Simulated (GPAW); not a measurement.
# K2S: optical spectrum from first principles, part 2 of 2

Wanted: where K2S starts to absorb, how strongly, and its refractive index.

GPAW 26.7.0; DFT, PBE, plane-wave PAW (GPAW data sets), scalar-relativistic, RPA, optical limit.

So far. Step 2 (Ground state): There is a gap, 2.41 eV on this mesh (points off the mesh can give less), so no carriers' term is needed.

## (4) Dielectric function, RPA (continued)

The Re ε, E ∥ x by photon energy:

photon energy (eV), Re ε, E ∥ x and a bar from the least value:
```
      0.0       2.83 #######################
      0.5       2.85 #######################
      1.0       2.89 #######################
      1.5       2.99 ########################
      2.0       3.15 #########################
      2.5       3.48 ############################
      3.0       3.68 #############################
      3.5       3.76 ##############################
      4.0       3.25 ##########################
      4.5       1.93 ###############
      5.0       2.82 ######################
      5.5       3.16 #########################
      6.0       2.01 ################
      6.5       1.28 ##########
      7.0       1.15 #########
      7.5       1.59 #############
      8.0       1.69 ##############
      8.5       1.91 ###############
      9.0       0.53 ####
      9.5      -0.01 
     10.0       0.16 #
     10.5       0.46 ####
     11.0       0.96 ########
     11.5       1.17 #########
     12.0       0.95 ########
     12.5       0.99 ########
     13.0       1.05 ########
     13.5       1.08 #########
```

Table of refractive index n and extinction k by photon energy:

| photon energy (eV) | n | k |
| --- | --- | --- |
| 0.0 | 1.68 | 0 |
| 0.5 | 1.69 | 0.00272 |
| 1.0 | 1.70 | 0.00595 |
| 1.5 | 1.73 | 0.0106 |
| 2.0 | 1.78 | 0.0199 |
| 2.5 | 1.87 | 0.0667 |
| 3.0 | 1.93 | 0.256 |
| 3.5 | 1.96 | 0.296 |
| 4.0 | 1.86 | 0.453 |
| 4.5 | 1.54 | 0.657 |
| 5.0 | 1.69 | 0.213 |
| 5.5 | 1.91 | 0.689 |
| 6.0 | 1.60 | 0.745 |
| 6.5 | 1.40 | 0.820 |
| 7.0 | 1.21 | 0.556 |
| 7.5 | 1.36 | 0.523 |
| 8.0 | 1.41 | 0.550 |
| 8.5 | 1.55 | 0.714 |
| 9.0 | 1.25 | 1.02 |
| 9.5 | 0.826 | 0.831 |
| 10.0 | 0.668 | 0.538 |
| 10.5 | 0.729 | 0.262 |
| 11.0 | 0.992 | 0.150 |
| 11.5 | 1.11 | 0.253 |
| 12.0 | 1.04 | 0.364 |
| 12.5 | 1.04 | 0.305 |
| 13.0 | 1.06 | 0.264 |
| 13.5 | 1.07 | 0.263 |

The reflectivity at normal incidence, E ∥ x by photon energy; read off at these points:

photon energy (eV), reflectivity at normal incidence, E ∥ x (%) and a bar:
```
     0.00        6.5 #########
     0.50        6.5 #########
     1.00        6.7 #########
     1.50        7.1 ##########
     2.00        7.8 ###########
     2.50        9.2 #############
     3.00       10.8 ###############
     3.50       11.4 ################
     4.00       11.3 ################
     4.24       13.1 ###################
     4.50       10.5 ###############
     5.00        7.2 ##########
     5.50       14.5 #####################
     5.56       14.8 #####################
     6.00       12.5 ##################
     6.50       12.9 ###################
     7.00        6.8 #########
     7.50        6.9 ##########
     8.00        7.7 ###########
     8.50       11.6 #################
     9.00       18.1 ##########################
     9.28       20.5 ##############################
     9.50       17.9 ##########################
    10.00       13.0 ###################
    10.50        4.7 ######
    11.00        0.6 
    11.50        1.7 ##
    12.00        3.1 ####
    12.50        2.2 ##
    13.00        1.7 ##
    13.50        1.7 ##
```

The Im ε, E ∥ x has structure finer than the step of the table below, so its rows give means over 0.5 eV, whole bins alone (the curve runs from 0 to 14.0 eV). Peaks (eV: height): without local fields 4.24: 3.92, 5.61: 5.20, 8.45: 3.55, 11.71: 1.27; with local fields 4.29: 2.41, 5.61: 2.80, 8.64: 2.60, 11.94: 0.796.

Values under the direct gap are tails of Lorentzian lines. Table of Im ε, E ∥ x by photon energy; means over each step:

| photon energy (eV) | without local fields | with local fields |
| --- | --- | --- |
| 0.5 | 0.0135 | 0.00925 |
| 1.0 | 0.0297 | 0.0205 |
| 1.5 | 0.0538 | 0.0374 |
| 2.0 | 0.104 | 0.0742 |
| 2.5 | 0.327 | 0.249 |
| 3.0 | 1.06 | 0.813 |
| 3.5 | 1.77 | 1.18 |
| 4.0 | 3.12 | 1.89 |
| 4.5 | 2.58 | 1.86 |
| 5.0 | 1.45 | 0.860 |
| 5.5 | 4.55 | 2.40 |
| 6.0 | 4.18 | 2.42 |
| 6.5 | 2.69 | 2.25 |
| 7.0 | 1.68 | 1.45 |
| 7.5 | 2.10 | 1.41 |
| 8.0 | 2.51 | 1.55 |
| 8.5 | 3.10 | 2.17 |
| 9.0 | 1.59 | 2.39 |
| 9.5 | 0.842 | 1.44 |
| 10.0 | 0.546 | 0.768 |
| 10.5 | 0.405 | 0.411 |
| 11.0 | 0.544 | 0.323 |
| 11.5 | 1.07 | 0.574 |
| 12.0 | 1.06 | 0.724 |
| 12.5 | 0.967 | 0.635 |
| 13.0 | 0.872 | 0.566 |
| 13.5 | 0.628 | 0.574 |

From ε follow the optical constants at some laser and lamp lines:

| wavelength (nm) | n | k | R (%) | 1/α |
| --- | --- | --- | --- | --- |
| 1064 | 1.71 | 0.007 | 6.8 | 12 µm |
| 800 | 1.73 | 0.011 | 7.2 | 5.6 µm |
| 532 | 1.83 | 0.038 | 8.6 | 1.1 µm |
| 405 | 1.90 | 0.277 | 10.4 | 117 nm |
| 365 | 1.94 | 0.235 | 10.7 | 124 nm |
| 248 | 1.69 | 0.213 | 7.2 | 93 nm |
| 193 | 1.45 | 0.820 | 13.1 | 19 nm |

Below the direct gap, k and the depth come from the tails of the Lorentzian lines, not from transitions.

Rows near the edge hang on the gap, which this functional as a rule makes too small, and phonon-assisted absorption is left out.

## (5) What came out

```
electronic dielectric constant ε∞, mean over x, y and z (by symmetry where fewer were run) (RPA) : 2.83
main peak of Im epsilon, first axis                                                              : 5.60 eV
centre of weight of the strongest loss peak in the window, first axis                            : 10.1 eV
```

What this shows: At this level (PBE, RPA) K2S has ε∞ = 2.83 and n = 1.69 at 1550 nm, and Im ε peaks at 5.6 eV. On the mesh the gap is 2.40 eV and the least direct gap 2.60 eV, so on this mesh the band edges lie at different points. Local fields change the static value along x from 3.50 to 2.83 (-19 %). Distinct maxima of Im ε, read by a parabola through the highest points, lie at 4.29 eV (2.4), 5.60 eV (2.8), 8.64 eV (2.6) and 8.96 eV (2.6). Excitons and phonon-assisted transitions are missing; PBE gaps are as a rule too small, which pulls the onset down and ε∞ up. The sum runs over mesh points, so small or evenly spaced maxima can still be ripples of the mesh.

Measured cost of the runs behind these results (GPAW, PBE, K2S, 3 atoms, cutoff 500 eV), all on 1 thread of Arm Neoverse V1, shared host:

| run | k-mesh | local-field cutoff | wall time |
| --- | --- | --- | --- |
| SCF | 5×5×5 | – | 8.6 s |
| states at fixed density | 7×7×7 | – | 2.7 min |
| dielectric function | 7×7×7 | 50 eV | 19 s |

Each time is that of one step. Some steps read the files of earlier runs, which need not all be listed here.

[Machine, clock and banner lines and Python warnings are left out of the logs.]

[Logs are printed without paths, hosts, clocks, repeated set-up lines and the standing remarks that a program may print on its own settings, such as how far it seeks lower states.]

[Hosts, paths, dates, database ids (printed as entryN), source tags and the programs' standing remarks are cut or masked in the printed files.]
